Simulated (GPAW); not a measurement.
# Dielectric function and optical constants of TiB, part 2 of 2

Aim: the dielectric function of TiB, and the optical constants that follow from it. The cell comes from an older database entry, whose edges can differ from later determinations, mostly by under a per cent.

GPAW 26.7.0; DFT, PBE, plane-wave PAW (GPAW data sets), scalar-relativistic, RPA, optical limit.

So far. Step 2 (Ground state): There are states at the Fermi level within the smearing, so the occupations stay smeared and the carriers get a Drude term.

The database entry behind the starting cell is an old determination (1949), so it need not match the best structure at ambient conditions.

**4. Dielectric function, RPA**

Local fields let the induced charge screen the field inside the cell, which as a rule lowers ε, most along directions where the density is uneven.

This step: DFT, PBE, plane-wave PAW (GPAW data sets), scalar-relativistic, RPA, optical limit (GPAW 26.7.0).

File df.py:

```python
from gpaw.response.df import DielectricFunction

df = DielectricFunction('full.gpw', frequencies={'type': 'nonlinear', 'domega0': 0.03, 'omega2': 8},
                        ecut=50,
                        eta=0.1,
                        nbands=22,
                        rate=0.2,
                        txt='df.txt')
for direction in ['x']:
    df.get_dielectric_function(xc='RPA', direction=direction, filename=f'df_{direction}.csv')
```

Command:

```
$ OMP_NUM_THREADS=1 python df.py
```

Numbers of over 12 decimals in the logs are rounded to 6 here.

The log of the run:

```text
Using integrator: PointIntegrator
NonLinearFrequencyDescriptor(from 0.000 to 90.926 eV, 532 points)
Nonperiodic BCs:  [False False False]
Using integrator: PointIntegrator
NonLinearFrequencyDescriptor(from 0.000 to 90.926 eV, 532 points)
Nonperiodic BCs:  [False False False]
Using integrator: PointIntegrator

Calculating chi0 body with:
    Ground state adapter containing:
    Number of spins: 1
    Number of kpoints: 13824
    Number of irreducible kpoints: 413
    Number of completely occupied states: 6
    Number of partially occupied states: 8

    Linear response parametrization:
    q_c: [0.0, 0.0, 0.0]
    Number of frequency points: 532
    Planewave cutoff: 50.0
    Number of bands: 22
    Number of planewaves: 15
    Broadening (eta): 0.1

Integrating chi0 body.

Symmetries of q_c:
    Direct symmetries (Uq -> q): 24
    Indirect symmetries (TUq -> q): 24
In total 48 allowed symmetries.

413 groups of equivalent kpoints. 97.012442% reduction.

Integral kind: spectral function

Calculating chi0 optical extensions with:
    Ground state adapter containing:
    Number of spins: 1
    Number of kpoints: 13824
    Number of irreducible kpoints: 413
    Number of completely occupied states: 6
    Number of partially occupied states: 8

    Linear response parametrization:
    Number of frequency points: 532
    Planewave cutoff: 50.0
    Number of bands: 22
    Number of planewaves: 15
    Broadening (eta): 0.1
Integrating chi0 head and wings.

Symmetries of q_c:
    Direct symmetries (Uq -> q): 24
    Indirect symmetries (TUq -> q): 24
In total 48 allowed symmetries.

413 groups of equivalent kpoints. 97.012442% reduction.

Integral kind: spectral function wings

Calculating drude chi0 with:
    Number of frequency points:532
    Plasma frequency decay rate: 0.2 eV

    Ground state adapter containing:
    Number of spins: 1
    Number of kpoints: 13824
    Number of irreducible kpoints: 413
    Number of completely occupied states: 6
    Number of partially occupied states: 8

Symmetries of q_c:
    Direct symmetries (Uq -> q): 24
    Indirect symmetries (TUq -> q): 24
In total 48 allowed symmetries.

413 groups of equivalent kpoints. 97.012442% reduction.

Integral kind: intraband
Plasma frequency:
[[6.4-0.j 0. -0.j 0. -0.j]
 [0. -0.j 6.4-0.j 0. +0.j]
 [0. -0.j 0. +0.j 6.4-0.j]]
```

The job ended after 11 s (1 thread of Arm Neoverse V2, shared host; peak memory 0.24 GiB).

Read-outs, printed or worked out from the files:

* main peak of the optical conductivity above 1 eV, first axis: 6.130 eV

Some rows of df_x.csv (energy; Re and Im without local fields; Re and Im with them):

```text
0.000000, 1105.652545, -0.000000, 1104.928359, -0.000000
0.555532, -55.462749, 91.035219, -55.941349, 91.028954
1.143969, -23.849660, 34.866333, -24.221734, 34.575889
1.768324, -8.226323, 16.711699, -8.465900, 16.558184
2.431988, -0.075406, 10.490124, -0.587837, 10.274056
3.138794, 1.516042, 12.677318, 1.174529, 11.945004
3.893091, 0.956225, 9.340022, 0.783913, 8.758243
4.699832, 3.344496, 10.346825, 3.096649, 8.908602
5.564682, -1.862841, 9.460264, -0.433597, 9.663225
6.494155, -2.164358, 5.721425, -2.609444, 6.593957
7.495775, -2.552421, 3.934381, -2.726136, 4.061117
8.578281, -1.746593, 4.927047, -1.816075, 5.137022
9.751884, -1.686154, 2.690699, -1.869904, 2.775174
11.028587, -0.824632, 2.162451, -1.042439, 2.268347
12.422601, -0.269072, 1.245973, -0.534524, 1.192518
13.950874, 0.951301, 3.017448, 0.805571, 2.549843
15.633783, -1.230263, 2.158596, -1.128653, 2.101629
17.496047, -0.452202, 0.906724, -0.487792, 0.856291
19.567954, 0.136787, 0.526091, 0.102215, 0.478422
```

The Im ε, E ∥ x has structure finer than the step of the table below, so its rows give means over 0.5 eV, whole bins alone (the curve runs from 0.619 to 19.9 eV). Peaks (eV: height): 3.26: 12.2, 4.93: 10.9, 8.39: 5.52, 14.22: 2.93.

The Im ε, E ∥ x by photon energy; means over each step:

photon energy (eV), Im ε, E ∥ x and a bar:
```
      1.0       49.3 ##############################
      1.5       21.9 #############
      2.0       13.7 ########
      2.5       10.7 ######
      3.0       11.3 #######
      3.5       10.2 ######
      4.0        8.6 #####
      4.5        8.5 #####
      5.0       10.4 ######
      5.5        9.7 ######
      6.0        9.0 #####
      6.5        7.1 ####
      7.0        6.3 ####
      7.5        4.0 ##
      8.0        3.9 ##
      8.5        5.2 ###
      9.0        4.1 ##
      9.5        3.2 ##
     10.0        2.7 #
     10.5        2.4 #
     11.0        2.2 #
     11.5        1.9 #
     12.0        1.4 #
     12.5        1.2 
     13.0        1.1 
     13.5        1.4 #
     14.0        2.6 #
     14.5        2.4 #
     15.0        2.1 #
     15.5        2.2 #
     16.0        1.4 #
     16.5        1.1 
     17.0        1.1 
     17.5        0.9 
     18.0        0.8 
     18.5        0.7 
     19.0        0.6 
     19.5        0.5
```

The Re ε, E ∥ x by photon energy:

| photon energy (eV) | Re ε, E ∥ x |
| --- | --- |
| 1.0 | -28.0 |
| 1.5 | -13.1 |
| 2.0 | -6.54 |
| 2.5 | 0.00798 |
| 3.0 | 1.57 |
| 3.5 | -0.516 |
| 4.0 | 0.680 |
| 4.5 | 2.00 |
| 5.0 | 0.910 |
| 5.5 | -0.302 |
| 6.0 | -1.31 |
| 6.5 | -2.58 |
| 7.0 | -2.96 |
| 7.5 | -2.71 |
| 8.0 | -0.682 |
| 8.5 | -1.51 |
| 9.0 | -2.17 |
| 9.5 | -2.21 |
| 10.0 | -1.60 |
| 10.5 | -1.57 |
| 11.0 | -1.02 |
| 11.5 | -1.25 |
| 12.0 | -0.897 |
| 12.5 | -0.431 |
| 13.0 | -0.00235 |
| 13.5 | 0.934 |
| 14.0 | 0.697 |
| 14.5 | -0.381 |
| 15.0 | -0.219 |
| 15.5 | -0.828 |
| 16.0 | -0.979 |
| 16.5 | -0.694 |
| 17.0 | -0.475 |
| 17.5 | -0.486 |
| 18.0 | -0.218 |
| 18.5 | -0.175 |
| 19.0 | -0.127 |
| 19.5 | 0.0620 |

The loss function −Im 1/ε at q → 0, E ∥ x has structure finer than the step of the table below, so its rows give means over 0.5 eV, whole bins alone (the curve runs from 0.619 to 19.9 eV). Peaks (eV: height): 13.17: 0.935, 19.57: 2.00.

The loss function −Im 1/ε at q → 0, E ∥ x by energy loss; means over each step:

energy loss (eV), loss function −Im 1/ε at q → 0, E ∥ x and a bar:
```
      1.0       0.02 
      1.5       0.03 
      2.0       0.06 #
      2.5       0.09 #
      3.0       0.09 #
      3.5       0.10 #
      4.0       0.12 ##
      4.5       0.11 ##
      5.0       0.09 #
      5.5       0.10 #
      6.0       0.11 #
      6.5       0.13 ##
      7.0       0.13 ##
      7.5       0.18 ###
      8.0       0.25 ####
      8.5       0.18 ###
      9.0       0.19 ###
      9.5       0.22 ###
     10.0       0.27 ####
     10.5       0.30 #####
     11.0       0.36 ######
     11.5       0.37 ######
     12.0       0.51 ########
     12.5       0.72 ###########
     13.0       0.90 ##############
     13.5       0.55 #########
     14.0       0.36 #####
     14.5       0.42 ######
     15.0       0.46 #######
     15.5       0.39 ######
     16.0       0.48 ########
     16.5       0.66 ##########
     17.0       0.76 ############
     17.5       0.88 ##############
     18.0       1.18 ###################
     18.5       1.26 ####################
     19.0       1.54 #########################
     19.5       1.88 ##############################
```

The refractive index n and extinction k by photon energy:

```csv
photon energy (eV),n,k
1.0,3.80,6.51
1.5,2.34,4.31
2.0,2.08,3.30
2.5,2.32,2.32
3.0,2.55,2.22
3.5,2.18,2.30
4.0,2.18,2.02
4.5,2.30,1.82
5.0,2.41,2.21
5.5,2.17,2.24
6.0,1.96,2.27
6.5,1.50,2.20
7.0,1.46,2.25
7.5,1.04,1.95
8.0,1.26,1.51
8.5,1.43,1.88
9.0,1.11,1.85
9.5,0.912,1.74
10.0,0.865,1.53
10.5,0.790,1.48
11.0,0.850,1.32
11.5,0.704,1.32
12.0,0.612,1.13
12.5,0.646,0.922
13.0,0.734,0.736
13.5,1.14,0.605
14.0,1.32,1.02
14.5,0.965,1.15
15.0,0.985,1.09
15.5,0.927,1.30
16.0,0.590,1.15
16.5,0.543,0.994
17.0,0.603,0.916
17.5,0.499,0.857
18.0,0.529,0.705
18.5,0.542,0.685
19.0,0.509,0.621
19.5,0.530,0.467
```

The Im ε, E ∥ x has structure finer than the step of the table below, so its rows give means over 0.5 eV, whole bins alone (the curve runs from 0.619 to 19.9 eV). Peaks (eV: height): without local fields 3.26: 12.9, 4.89: 12.8, 8.33: 5.34, 14.13: 3.33; with local fields 3.26: 12.2, 4.93: 10.9, 8.39: 5.52, 14.22: 2.93.

The Im ε, E ∥ x by photon energy; means over each step:

```csv
photon energy (eV),without local fields,with local fields
1.0,49.6,49.3
1.5,22.1,21.9
2.0,13.8,13.7
2.5,11.0,10.7
3.0,12.0,11.3
3.5,10.8,10.2
4.0,9.14,8.55
4.5,9.43,8.46
5.0,11.8,10.4
5.5,9.71,9.74
6.0,8.22,9.05
6.5,6.07,7.07
7.0,6.00,6.26
7.5,3.92,4.05
8.0,3.82,3.91
8.5,5.02,5.21
9.0,3.94,4.11
9.5,3.13,3.25
10.0,2.61,2.68
10.5,2.24,2.36
11.0,2.09,2.19
11.5,1.81,1.87
12.0,1.45,1.42
12.5,1.27,1.21
13.0,1.17,1.08
13.5,1.67,1.43
14.0,3.03,2.60
14.5,2.56,2.35
15.0,2.31,2.12
15.5,2.37,2.24
16.0,1.47,1.43
16.5,1.14,1.11
17.0,1.14,1.09
17.5,0.933,0.881
18.0,0.820,0.758
18.5,0.820,0.748
19.0,0.697,0.631
19.5,0.554,0.503
```

At chosen wavelengths:

```
wavelength (nm)     n      k  R (%)     1/α
           1064  2.97  5.633   75.0   15 nm
            800  2.38  4.163   66.9   15 nm
            532  2.05  2.560   48.3   17 nm
            450  2.34  2.220   41.8   16 nm
            405  2.58  2.251   42.3   14 nm
            308  2.16  2.010   38.4   12 nm
            193  1.51  2.301   47.9  6.7 nm
```

A polished face would reflect 51 % of daylight and look faintly orange (CIE x = 0.342, y = 0.346 under D65).

**5. Summary of results**

```yaml
main_peak_of_the_optical_conductivity_above_1_ev_first_axis: 6.13 eV
```

What this shows: At this level (PBE, RPA) TiB is a metal; it reflects 51 % at 550 nm. A polished face would reflect 51 % of daylight and look faintly orange (CIE x = 0.342, y = 0.346 under D65). The carriers' damping of 0.2 eV is typed, not computed; it shapes the response at the lowest energies. The sum runs over mesh points, so small or evenly spaced maxima can still be ripples of the mesh. In this version of GPAW the matrix elements of the optical limit are incomplete, which can lower ε − 1 by up to a tenth where first-row anions or d states rule, and shift it by more in d metals. GPAW's carrier term has the form −ωp²/(ω + i·rate)², which damps like twice the rate and fails at low energy, so the curves leave the lowest energies out.

[Machine, clock and banner lines and Python warnings are left out of the logs.]

[Logs are printed without paths, hosts, clocks, repeated set-up lines and the standing remarks that a program may print on its own settings, such as how far it seeks lower states.]

[Hosts, paths, dates, database ids (printed as entryN), source tags and the programs' standing remarks are cut or masked in the printed files.]
